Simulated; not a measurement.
# LiTaO3 (R3c): V_Ta, q = −3

Aim: the structure, spin and electronic states of V_Ta in LiTaO3 (R3c) with charge −3. The model is a cell of 80 host atoms with 1 Ta taken out.

Main program and level: unnamed code; plane-wave PAW DFT, PBEsol; relaxation and single points of a defect supercell at fixed charge in a uniform background.

**1. Set-up**

The cell holds 79 atoms: 16 Li, 15 Ta and 48 O. Cell: a = 10.934 Å, b = 10.934 Å, c = 10.934 Å, α = 56.1°, β = 56.1°, γ = 56.1°. It derives from LiTaO3 (space group R3c). Nearest the centre at fractional (0.500, 0.500, 0.500): O55 at 1.92 Å, O67 at 1.92 Å, O36 at 1.92 Å, O29 at 2.06 Å, O48 at 2.06 Å, O14 at 2.06 Å, Li2 at 2.99 Å, Li30 at 3.05 Å. The cell carries charge −3.

Structure file:

```xyz
79
Lattice="5.1392 2.9671 9.1830 -5.1392 2.9671 9.1830 0.0000 -5.9342 9.1830" Properties=species:S:1:pos:R:3 pbc="T T T"
Li    0.0000    0.0000    3.8900
Li    0.0000    0.0000   10.7772
Ta    0.0000    0.0000    6.8761
O     0.6359    1.5305    7.8359
O    -0.9262    1.2690    5.5401
O     1.5621    0.1676    5.5401
O    -0.6359   -1.4367    5.5401
O    -1.6434   -0.2145    7.8359
O     1.0075   -1.3160    7.8359
Li    0.0000   -2.9671    8.4815
Li    0.0000   -2.9671   15.3687
Ta    0.0000   -2.9671   18.3549
Ta    0.0000   -2.9671   11.4676
O     0.6359   -1.4367   12.4274
O    -0.9262   -1.6981   10.1316
O     1.5621   -2.7995   10.1316
O    -0.6359   -4.4038   10.1316
O    -1.6434   -3.1816   12.4274
O     1.0075   -4.2831   12.4274
Li   -2.5696    1.4836    8.4815
Li   -2.5696    1.4836   15.3687
Ta   -2.5696    1.4836   18.3549
Ta   -2.5696    1.4836   11.4676
O    -1.9337    3.0140   12.4274
O    -3.4958    2.7526   10.1316
O    -1.0075    1.6512   10.1316
O    -3.2055    0.0469   10.1316
O    -4.2130    1.2690   12.4274
O    -1.5621    0.1676   12.4274
Li   -2.5696   -1.4836   13.0730
Li   -2.5696   -1.4836   19.9602
Ta   -2.5696   -1.4836   22.9464
Ta   -2.5696   -1.4836   16.0591
O    -1.9337    0.0469   17.0189
O    -3.4958   -0.2145   14.7231
O    -1.0075   -1.3160   14.7231
O    -3.2055   -2.9202   14.7231
O    -4.2130   -1.6981   17.0189
O    -1.5621   -2.7995   17.0189
Li    2.5696    1.4836    8.4815
Li    2.5696    1.4836   15.3687
Ta    2.5696    1.4836   18.3549
Ta    2.5696    1.4836   11.4676
O     3.2055    3.0140   12.4274
O     1.6434    2.7526   10.1316
O     4.1317    1.6512   10.1316
O     1.9337    0.0469   10.1316
O     0.9262    1.2690   12.4274
O     3.5771    0.1676   12.4274
Li    2.5696   -1.4836   13.0730
Li    2.5696   -1.4836   19.9602
Ta    2.5696   -1.4836   22.9464
Ta    2.5696   -1.4836   16.0591
O     3.2055    0.0469   17.0189
O     1.6434   -0.2145   14.7231
O     4.1317   -1.3160   14.7231
O     1.9337   -2.9202   14.7231
O     0.9262   -1.6981   17.0189
O     3.5771   -2.7995   17.0189
Li    0.0000    2.9671   13.0730
Li    0.0000    2.9671   19.9602
Ta    0.0000    2.9671   22.9464
Ta    0.0000    2.9671   16.0591
O     0.6359    4.4976   17.0189
O    -0.9262    4.2362   14.7231
O     1.5621    3.1347   14.7231
O    -0.6359    1.5305   14.7231
O    -1.6434    2.7526   17.0189
O     1.0075    1.6512   17.0189
Li    0.0000    0.0000   17.6645
Li    0.0000    0.0000   24.5517
Ta    0.0000    0.0000   27.5379
Ta    0.0000    0.0000   20.6506
O     0.6359    1.5305   21.6104
O    -0.9262    1.2690   19.3146
O     1.5621    0.1676   19.3146
O    -0.6359   -1.4367   19.3146
O    -1.6434   -0.2145   21.6104
O     1.0075   -1.3160   21.6104
```

Screening for the image-charge correction: ε∞ = (5.06, 5.06, 5.17), ε0 = (42.66, 42.66, 37.55), from a response run on this crystal (DFPT, PBEsol) at that run's own cell.

The cell's shortest repeat is 10.3 Å.

Spin is on, and the cell's moment is fixed at 2 μB.

**2. Relaxation, PBEsol**

Random displacements of about 0.05 Å break the site symmetry at the start, so that the relaxation can reach a distorted minimum if there is one. Forces are taken at one point at (¼, ¼, ¼). The cell holds 3 electrons more than the neutral one, with a uniform background that keeps it neutral on the whole. The moment is locked at 2 μB to get this spin state; other moments, where tried, are runs of their own.

The input, qm3_M2.relax/input.yaml:

```yaml
crystal:
  lattice:
    - [2.56960308, 1.48356101, 4.59149847]
    - [-2.56960308, 1.48356101, 4.59149847]
    - [0.0, -2.96712207, 4.59149845]
  atoms:
    - { symbol: Li, position: [0.28240328, 0.28240328, 0.28240328] }
    - { symbol: Li, position: [0.78240328, 0.78240328, 0.78240328] }
    - { symbol: Ta, position: [0.99919127, 0.99919127, 0.99919127] }
    - { symbol: Ta, position: [0.49919127, 0.49919127, 0.49919127] }
    - { symbol: O, position: [0.86454189, 0.61706691, 0.22499564] }
    - { symbol: O, position: [0.36454189, 0.72499564, 0.11706691] }
    - { symbol: O, position: [0.72499564, 0.11706691, 0.36454189] }
    - { symbol: O, position: [0.11706691, 0.36454189, 0.72499564] }
    - { symbol: O, position: [0.22499564, 0.86454189, 0.61706691] }
    - { symbol: O, position: [0.61706691, 0.22499564, 0.86454189] }
  supercell: [2, 2, 2]
  defects: [{ vacancy: 2 }]
total_charge: -3
basis:
  ecutwfc: 420
  xc_grid: 2
hamiltonian:
  xc: pbesol
kpoints:
  mp_grid: { grid: [1, 1, 1], shift: [0.25, 0.25, 0.25] }
magnetization:
  spin_polarized: true
  initial_magnetization: 2
  spin_locking: { lock_magnetization: hard }
scf:
  occupations: { method: fixed }
  max_iter: 80
output:
  forces: true
  charged_corrections:
    epsilon: [5.06, 5.06, 5.17]
    static_epsilon: [42.66, 42.66, 37.55]
relax:
  f_tol: 0.02
  max_steps: 80
  random_displacement: { amplitude: 0.05, seed: 4960 }
checkpoint:
  write: "../qm3_M2.relax.run"
  compress: false
  write_wavefunctions: true
  write_every: 100000
```

Launch:

```bash
> dft run input.yaml --threads 4 --pin off --max-ram 14131MiB --backend cpu --events-out ev --progress --plain --runs-dir out
```

Numbers of over 12 decimals in the logs are rounded to 6 here.

What it wrote:

```text
[... repeated set-up lines and file paths are left out, and long positions are rounded to six places ...]
Engine: dft, aarch64-unknown-linux-gnu
Pseudopotentials: kind: paw
Pseudopotential: Li, paw, valence charge 3, recommended cutoff 420 eV (normal), Li.paw
Pseudopotential: Ta, paw, valence charge 13, recommended cutoff 420 eV (normal), Ta.paw
Pseudopotential: O, paw, valence charge 6, recommended cutoff 420 eV (normal), O.paw
Functional definition: PBEsol
  exchange = pbesol_x
  correlation = pbesol_c
Crystal: 79 atoms, lattice volume = 840.170 Å³
Basis set: ecut = 420 eV, 16399 PW (Γ), exchange–correlation on 150×150×150 points (8 copies of the dense FFT grid, shifted against one another)
Bands: 347, of which v1, the nominal top of the filled ones, is band 267 counted from 1 (266 counted from 0)
Symmetry: 1 space group operations
k-points: 1
Non-local potential: Li, projectors of the file, l = 0: 3, l = 1: 2, l = 2: 1
Non-local potential: Ta, projectors of the file, l = 0: 3, l = 1: 2, l = 2: 2, l = 3: 1
Non-local potential: O, projectors of the file, l = 0: 2, l = 1: 2, l = 2: 1
PAW form: soft (Blöchl's): semilocal exchange-correlation on the pseudo side does not see the compensation charge
PAW frozen core: Ta, regenerated for the run's functional, and the local potential with it (the file was generated under x = pbe(κ = 0.804, μ = 0.219515), c = pbe(β = 0.066725))
PAW frozen core: O, regenerated for the run's functional, and the local potential with it (the file was generated under x = pbe(κ = 0.804, μ = 0.219515), c = pbe(β = 0.066725))
PAW one-centre angular grid: Li, 110 points (default); XC on 64 Gauss nodes
PAW one-centre angular grid: Ta, 590 points (default); XC on 64 Gauss nodes
PAW one-centre angular grid: O, 110 points (default); XC on 64 Gauss nodes
Initial density: superposition of atomic densities (chi_scale 0.1, normalization cell, long waves kept (reshape's long-wave potential 0.45 eV rms))
Starting moments: Σ|m| = 2 μB on 79 of 79 sites
Initial wavefunctions: pseudopotential atomic-orbital guess
Functional: x = pbesol(κ = 0.804, μ = 0.123457), c = pbesol(β = 0.046)
SCF iter   1: F=—  HF=-177323.260046 eV  |F-HF|=—  |Δ(HF+E_count)|=         —  Δρ=3.94e-2 (↑2.89e-2 ↓3.94e-2)  dr2=3.37e1  dr2_m=9.39e-1  M=2.000 μB ∫|m|=2.107 μB  β_m=0.30  ethr=3.10e-3  ⟨swp⟩=4.0  Hψ=2154  notcnv=0  defer=152
preconditioner: auto → Resta (q_TF=auto, 2.530 Å⁻¹)  ε∞=4.9  [insulator: Δε(μ)=0.200 eV  Ē_g=12.616 eV  n_scr=222 (ndim 8)  ℏωp=25.0 eV  f_vac=0.000  ε∞_Penn≈4.9]
spin=Collinear: Resta preconditioning applied to the charge; magnetization (m = ρ↑ − ρ↓) channel mixes plain (no charge-response kernel on spin).
SCF iter   2: F=—  HF=-177319.748709 eV  |F-HF|=—  |Δ(HF+E_count)|=    3.51e0  Δρ=2.47e-2 (↑2.11e-2 ↓2.47e-2)  dr2=1.00e1  dr2_m=6.88e-1  M=2.000 μB ∫|m|=2.104 μB  β_m=0.43  ethr=3.10e-3  ⟨swp⟩=2.5  Hψ=1018  notcnv=0  defer=155
SCF iter   3: F=—  HF=-177319.573663 eV  |F-HF|=—  |Δ(HF+E_count)|=   1.75e-1  Δρ=2.65e-2 (↑1.21e-2 ↓2.65e-2)  dr2=1.15e1  dr2_m=8.99e-1  M=2.000 μB ∫|m|=2.200 μB  β_m=0.44  ethr=1.87e-3  ⟨swp⟩=2.5  Hψ=1013  notcnv=0  defer=155
SCF iter   4: F=—  HF=-177319.737147 eV  |F-HF|=—  |Δ(HF+E_count)|=   1.63e-1  Δρ=2.39e-2 (↑8.22e-3 ↓2.39e-2)  dr2=1.03e1  dr2_m=6.82e-1  M=2.000 μB ∫|m|=2.233 μB  β_m=0.37  ethr=1.87e-3  ⟨swp⟩=2.5  Hψ=844  notcnv=0  defer=153
SCF iter   5: F=—  HF=-177319.011381 eV  |F-HF|=—  |Δ(HF+E_count)|=   7.26e-1  Δρ=1.68e-2 (↑4.15e-3 ↓1.68e-2)  dr2=4.69e0  dr2_m=4.08e-1  M=2.000 μB ∫|m|=2.220 μB  β_m=0.31  ethr=1.87e-3  ⟨swp⟩=2.0  Hψ=1023  notcnv=0  defer=151
SCF iter   6: F=—  HF=-177318.887422 eV  |F-HF|=—  |Δ(HF+E_count)|=   1.24e-1  Δρ=8.46e-3 (↑2.09e-3 ↓8.46e-3)  dr2=7.99e-1  dr2_m=1.25e-1  M=2.000 μB ∫|m|=2.208 μB  β_m=0.29  ethr=8.79e-4  ⟨swp⟩=2.0  Hψ=841  notcnv=0  defer=149
SCF iter   7: F=—  HF=-177318.869940 eV  |F-HF|=—  |Δ(HF+E_count)|=   1.75e-2  Δρ=6.25e-3 (↑1.61e-3 ↓6.25e-3)  dr2=3.03e-1  dr2_m=7.32e-2  M=2.000 μB ∫|m|=2.213 μB  β_m=0.65  ethr=1.50e-4  ⟨swp⟩=2.0  Hψ=719  notcnv=0  defer=150
SCF iter   8: F=—  HF=-177318.905686 eV  |F-HF|=—  |Δ(HF+E_count)|=   3.57e-2  Δρ=2.67e-3 (↑1.26e-3 ↓2.67e-3)  dr2=1.28e-1  dr2_m=1.06e-2  M=2.000 μB ∫|m|=2.226 μB  β_m=0.59  ethr=5.67e-5  ⟨swp⟩=2.0  Hψ=850  notcnv=0  defer=156
SCF iter   9: F=—  HF=-177318.900120 eV  |F-HF|=—  |Δ(HF+E_count)|=   5.57e-3  Δρ=1.63e-3 (↑4.64e-4 ↓1.63e-3)  dr2=3.95e-2  dr2_m=4.76e-3  M=2.000 μB ∫|m|=2.227 μB  β_m=0.54  ethr=2.40e-5  ⟨swp⟩=2.0  Hψ=848  notcnv=0  defer=156
SCF iter  10: F=—  HF=-177318.898749 eV  |F-HF|=—  |Δ(HF+E_count)|=   1.37e-3  Δρ=8.27e-4 (↑2.42e-4 ↓8.27e-4)  dr2=9.18e-3  dr2_m=1.37e-3  M=2.000 μB ∫|m|=2.230 μB  β_m=0.74  ethr=7.40e-6  ⟨swp⟩=2.0  Hψ=924  notcnv=0  defer=151
SCF iter  11: F=—  HF=-177318.899572 eV  |F-HF|=—  |Δ(HF+E_count)|=   8.24e-4  Δρ=4.77e-4 (↑2.47e-4 ↓4.77e-4)  dr2=3.88e-3  dr2_m=2.82e-4  M=2.000 μB ∫|m|=2.230 μB  β_m=0.64  ethr=1.72e-6  ⟨swp⟩=2.0  Hψ=924  notcnv=0  defer=148
SCF iter  12: F=—  HF=-177318.899268 eV  |F-HF|=—  |Δ(HF+E_count)|=   3.05e-4  Δρ=2.18e-4 (↑8.22e-5 ↓2.18e-4)  dr2=5.46e-4  dr2_m=8.95e-5  M=2.000 μB ∫|m|=2.230 μB  β_m=0.72  ethr=7.26e-7  ⟨swp⟩=2.0  Hψ=846  notcnv=0  defer=149
SCF iter  13: F=—  HF=-177318.899319 eV  |F-HF|=—  |Δ(HF+E_count)|=   5.14e-5  Δρ=1.11e-4 (↑7.26e-5 ↓1.11e-4)  dr2=2.67e-4  dr2_m=1.42e-5  M=2.000 μB ∫|m|=2.230 μB  β_m=0.62  ethr=1.02e-7  ⟨swp⟩=2.0  Hψ=933  notcnv=0  defer=149
SCF iter  14: F=—  HF=-177318.899301 eV  |F-HF|=—  |Δ(HF+E_count)|=   1.76e-5  Δρ=1.12e-4 (↑2.62e-5 ↓1.12e-4)  dr2=1.37e-4  dr2_m=2.12e-5  M=2.000 μB ∫|m|=2.230 μB  β_m=0.60  ethr=4.99e-8  ⟨swp⟩=2.0  Hψ=846  notcnv=0  defer=149
SCF iter  15: F=—  HF=-177318.899297 eV  |F-HF|=—  |Δ(HF+E_count)|=   4.80e-6  Δρ=4.35e-5 (↑1.46e-5 ↓4.35e-5)  dr2=2.91e-5  dr2_m=3.19e-6  M=2.000 μB ∫|m|=2.230 μB  β_m=0.57  ethr=2.56e-8  ⟨swp⟩=2.0  Hψ=845  notcnv=0  defer=149
SCF iter  16: F=—  HF=-177318.899296 eV  |F-HF|=—  |Δ(HF+E_count)|=   1.10e-6  Δρ=2.01e-5 (↑5.52e-6 ↓2.01e-5)  dr2=3.74e-6  dr2_m=8.11e-7  M=2.000 μB ∫|m|=2.230 μB  β_m=0.61  ethr=1.87e-9  ⟨swp⟩=2.0  Hψ=1704  notcnv=0
SCF iter  17: F=—  HF=-177318.899296 eV  |F-HF|=—  |Δ(HF+E_count)|=   2.20e-7  Δρ=1.67e-5 (↑3.88e-6 ↓1.67e-5)  dr2=3.46e-6  dr2_m=5.04e-7  M=2.000 μB ∫|m|=2.230 μB  β_m=0.59  ethr=7.00e-10  ⟨swp⟩=3.0  Hψ=1378  notcnv=0
SCF iter  18: F=-177318.899295 eV  HF=-177318.899296 eV  |F-HF|=8.14e-7  |Δ(HF+E_count)|=   8.10e-8  Δρ=9.40e-6 (↑2.14e-6 ↓9.40e-6)  dr2=1.06e-6  dr2_m=1.67e-7  M=2.000 μB ∫|m|=2.230 μB  ethr=6.47e-10  ⟨swp⟩=3.0  Hψ=1382  notcnv=0
[...]
relax step  12: F+E_penalty+E_count = -177323.06918661 eV  Δ(F+E_penalty+E_count) = -1.738e-2 eV  max|allowed force component| = 1.489e-1 eV/Å  Δτ_max = 0.0306 Å  (12 SCF iters, accepted)
relax step  13: F+E_penalty+E_count = -177323.07325287 eV  Δ(F+E_penalty+E_count) = -4.066e-3 eV  max|allowed force component| = 1.851e-1 eV/Å  Δτ_max = 0.0487 Å  (8 SCF iters, dr2 threshold 6.52e-6 eV, accepted)
relax step  14: F+E_penalty+E_count = -177323.07760486 eV  Δ(F+E_penalty+E_count) = -4.352e-3 eV  max|allowed force component| = 5.318e-2 eV/Å  Δτ_max = 0.0068 Å  (5 SCF iters, dr2 threshold 1.01e-5 eV, accepted)
relax step  15: F+E_penalty+E_count = -177323.07847614 eV  Δ(F+E_penalty+E_count) = -8.713e-4 eV  max|allowed force component| = 3.524e-2 eV/Å  Δτ_max = 0.0042 Å  (8 SCF iters, accepted)
SCF iter   1: F=—  HF=-177323.078586 eV  |F-HF|=—  |Δ(HF+E_count)|=         —  Δρ=4.27e-4 (↑1.59e-4 ↓4.27e-4)  dr2=6.38e-4  dr2_m=3.97e-4  M=2.000 μB ∫|m|=2.235 μB  β_m=0.30  ethr=1.31e-6  ⟨swp⟩=4.0  Hψ=1211  notcnv=0  defer=156
SCF iter   2: F=—  HF=-177323.078682 eV  |F-HF|=—  |Δ(HF+E_count)|=   9.62e-5  Δρ=2.92e-4 (↑1.12e-4 ↓2.92e-4)  dr2=2.23e-4  dr2_m=2.01e-4  M=2.000 μB ∫|m|=2.235 μB  β_m=0.56  ethr=1.19e-7  ⟨swp⟩=2.0  Hψ=719  notcnv=0  defer=150
SCF iter   3: F=—  HF=-177323.078855 eV  |F-HF|=—  |Δ(HF+E_count)|=   1.73e-4  Δρ=8.03e-5 (↑3.52e-5 ↓8.03e-5)  dr2=6.61e-5  dr2_m=1.21e-5  M=2.000 μB ∫|m|=2.235 μB  β_m=0.53  ethr=4.18e-8  ⟨swp⟩=2.0  Hψ=1012  notcnv=0  defer=150
SCF iter   4: F=—  HF=-177323.078949 eV  |F-HF|=—  |Δ(HF+E_count)|=   9.41e-5  Δρ=1.72e-5 (↑1.26e-5 ↓1.72e-5)  dr2=4.24e-6  dr2_m=5.53e-7  M=2.000 μB ∫|m|=2.235 μB  β_m=0.62  ethr=1.24e-8  ⟨swp⟩=2.0  Hψ=883  notcnv=0  defer=150
SCF iter   5: F=—  HF=-177323.078949 eV  |F-HF|=—  |Δ(HF+E_count)|=   1.46e-7  Δρ=8.92e-6 (↑5.91e-6 ↓8.92e-6)  dr2=1.55e-6  dr2_m=1.08e-7  M=2.000 μB ∫|m|=2.235 μB  β_m=0.63  ethr=7.93e-10  ⟨swp⟩=2.0  Hψ=887  notcnv=0  defer=150
SCF iter   6: F=—  HF=-177323.078949 eV  |F-HF|=—  |Δ(HF+E_count)|=   9.33e-8  Δρ=2.23e-6 (↑1.85e-6 ↓2.23e-6)  dr2=1.18e-7  dr2_m=7.66e-9  M=2.000 μB ∫|m|=2.235 μB  β_m=0.76  ethr=2.90e-10  ⟨swp⟩=2.0  Hψ=883  notcnv=0  defer=150
SCF iter   7: F=—  HF=-177323.078949 eV  |F-HF|=—  |Δ(HF+E_count)|=   3.62e-8  Δρ=2.15e-6 (↑1.38e-6 ↓2.15e-6)  dr2=1.05e-7  dr2_m=3.33e-9  M=2.000 μB ∫|m|=2.235 μB  β_m=0.66  ethr=1.87e-11  ⟨swp⟩=3.0  Hψ=1714  notcnv=0
SCF iter   8: F=-177323.078949 eV  HF=-177323.078949 eV  |F-HF|=3.14e-9  |Δ(HF+E_count)|=   8.18e-9  Δρ=6.45e-7 (↑4.04e-7 ↓6.45e-7)  dr2=8.05e-9  dr2_m=4.75e-10  M=2.000 μB ∫|m|=2.235 μB  ethr=1.87e-11  ⟨swp⟩=3.0  Hψ=1544  notcnv=0
SCF 16 converged in 8 iterations: F = -177323.078949 eV  dr2 = 8.05e-9
relax step  16: F+E_penalty+E_count = -177323.07894906 eV  Δ(F+E_penalty+E_count) = -4.729e-4 eV  max|allowed force component| = 1.893e-2 eV/Å  Δτ_max = 0.0064 Å  (8 SCF iters, accepted)
NSCF: frozen V_eff on 1 k-points
the band table was solved once a step of the walk had ended and its energy, with any forces and stress, was formed, with the checks that follow a solve (3037 applications of the Hamiltonian). They found nothing against the state; [...]
SCF converged after 8 iterations
Stability checked in part: among states of this total moment the steps that led to this state did not find it unstable. No probe was made; neither looks for a lower state of another moment (fixed_total_moment; see scf.lower_state_search)
Magnetization: 2.0000 μB (268.0000 up, 266.0000 down)
Absolute magnetization: 2.2372 μB (∫|ρ↑−ρ↓|, with the PAW one-centre terms)
Spin contamination: 0.0095 ħ² per cell (⟨S²⟩ above its minimum at these occupations)
Per-site moments (μB) at R_I (Å): [(-8.60396626936064e-6, 0.812819), (1.8802420828603817e-5, 0.782803), (-9.090941943929347e-5, 0.787395), [... 76 left out ...]
Free energy (F): -177323.078949 eV
Harris-Foulkes:  -177323.078949 eV  (|F-HF|=3.14e-9)
Internal energy: -177323.078949 eV  (E = F + TS)
E sigma→0 (E₀):  -177323.078949 eV
Fermi energy:    7.367864 (↑ 7.344261, ↓ 7.367864) eV
--- Per-component energies (eV) ---
  E_band       = -4708.118165
  E_kinetic    = 14264.759252
  E_local      = -32469.461558  (includes V_loc(G=0)·N_el)
  E_nonlocal   = 2060.849063
  E_hartree    = 11437.948337
  E_xc         = -6944.391449
  E_vxc        = -7793.704680  (∫ρ·V_xc dr)
  E_paw        = -131730.773140  (= ΣΔE_a)
  E_vpaw       = -3646.579115  (= ΣTr[D̂ρ^β])
  E_aug_tail   = 0.120700  (compensation charges beyond the density's cutoff)
  E_ewald      = -33947.028670
  E_core_change = 4.898517  (= ΣΔE_core)
  E_smearing   = -0.000000  (= −TS)
  E_closure    = -0.000000  (closes the sum)
  E_deformation_potential = -52.730212  (in the stress; not in F)
  Σ components = -177323.078949   (vs F -177323.078949, Δ=0.00e0)
--- Forces (eV/Å), atoms counted from 1 ---
  atom   1  Li     0.00076956    -0.00018021    -0.00040581
  atom   2  Li    -0.00014565    -0.00022244     0.00136154
  [... 11 atoms left out ...]
  atom  14  O      0.00189519     0.00662531     0.00345376
  [... 14 atoms left out ...]
  atom  29  O      0.00197116    -0.00484566     0.00367937
  atom  30  Li    -0.00024856     0.00051614    -0.00023837
  [... 5 atoms left out ...]
  atom  36  O     -0.00354028    -0.00129108     0.00299902
  [... 11 atoms left out ...]
  atom  48  O     -0.00573939     0.00080212     0.00297423
  [... 1 atom left out ...]
  atom  50  Li     0.00066141    -0.00155733    -0.00277944
  [... 4 atoms left out ...]
  atom  55  O      0.00523158    -0.00414144     0.00282940
  [... 4 atoms left out ...]
  atom  60  Li     0.00173000    -0.00051850    -0.00105806
  [... 6 atoms left out ...]
  atom  67  O      0.00304146     0.00751546     0.00853739
  [... 12 atoms left out ...]
  max |Σ_I F_I| component: 1.41e-5 eV/Å
--- Charged-cell corrections in eV (Makov–Payne, q = -3.000 e, ε = [42.660, 42.660, 37.550]) ---
  F (periodic)     = -177323.078949  (uncorrected; the corrections below are reported, never added to it)
  E_corr1          = +0.483239  (monopole, q²α_M/2ε̄L, of the cell on which ε is isotropic)
  F Makov-Payne    = -177322.595710  (F + E_corr1; no measured alignment; for a localised charge, not one spread in a band: unchecked)
  no potential alignment in this run, which stands beside a crystal: run the host's input off dft write-host-input, and read the two finished runs by dft place-levels (neither reads a slab, a wire or a sheet, whose cell leaves a vacuum)
--- Band table (eV) ---
  k-point 0 ↑: bands = ["-59.9345", "-59.8860", "-59.8481", "-59.8361", [... 339 left out ...] "17.5739", "17.6046", "17.6570", "17.6946"]
  k-point 0 ↓: bands = ["-59.9346", "-59.8868", "-59.8481", "-59.8371", [... 339 left out ...] "17.5848", "17.6296", "17.6687", "17.7044"]
--- Relaxed structure (16 steps of the walk, 14 accepted, 0 SCFs on fresh bases) ---
  F+E_penalty+E_count = -177323.07894906 eV   max|allowed force component| = 1.893e-2 eV/Å
  atoms:
    - { symbol: Li, position: [0.144151, 0.139478, 0.137135] }
    - { symbol: Li, position: [0.414832, 0.415117, 0.419368] }
    [... 11 atoms left out ...]
    - { symbol: O, position: [0.431137, 0.288634, 0.622088] }
    [... 14 atoms left out ...]
    - { symbol: O, position: [0.289065, 0.621301, 0.432058] }
    - { symbol: Li, position: [0.167451, 0.621656, 0.636310] }
    [... 5 atoms left out ...]
    - { symbol: O, position: [0.318109, 0.560482, 0.718451] }
    [... 11 atoms left out ...]
    - { symbol: O, position: [0.619971, 0.430837, 0.290809] }
    [... 1 atom left out ...]
    - { symbol: Li, position: [0.634755, 0.170099, 0.622657] }
    [... 4 atoms left out ...]
    - { symbol: O, position: [0.721740, 0.319826, 0.555510] }
    [... 4 atoms left out ...]
    - { symbol: Li, position: [0.604562, 0.636803, 0.195041] }
    [... 6 atoms left out ...]
    - { symbol: O, position: [0.560925, 0.700969, 0.348875] }
    [... 12 atoms left out ...]
```

Wall time 7.1 min (4 threads of Arm Neoverse V2, shared host); peak memory 3.3 GiB.

[end of part 1 of 2]

[Logs are printed without paths, hosts, clocks, repeated set-up lines and the standing remarks that a program may print on its own settings, such as how far it seeks lower states.]

[Hosts, paths, dates, database ids (printed as entryN), source tags and the programs' standing remarks are cut or masked in the printed files.]

[A defect's name tells the site on which it was built; relaxed atoms can leave that site.]

[For some hosts the program warned that the k-mesh of the response run may be too coarse for force constants and the static dielectric constant; such warnings are not shown here.]
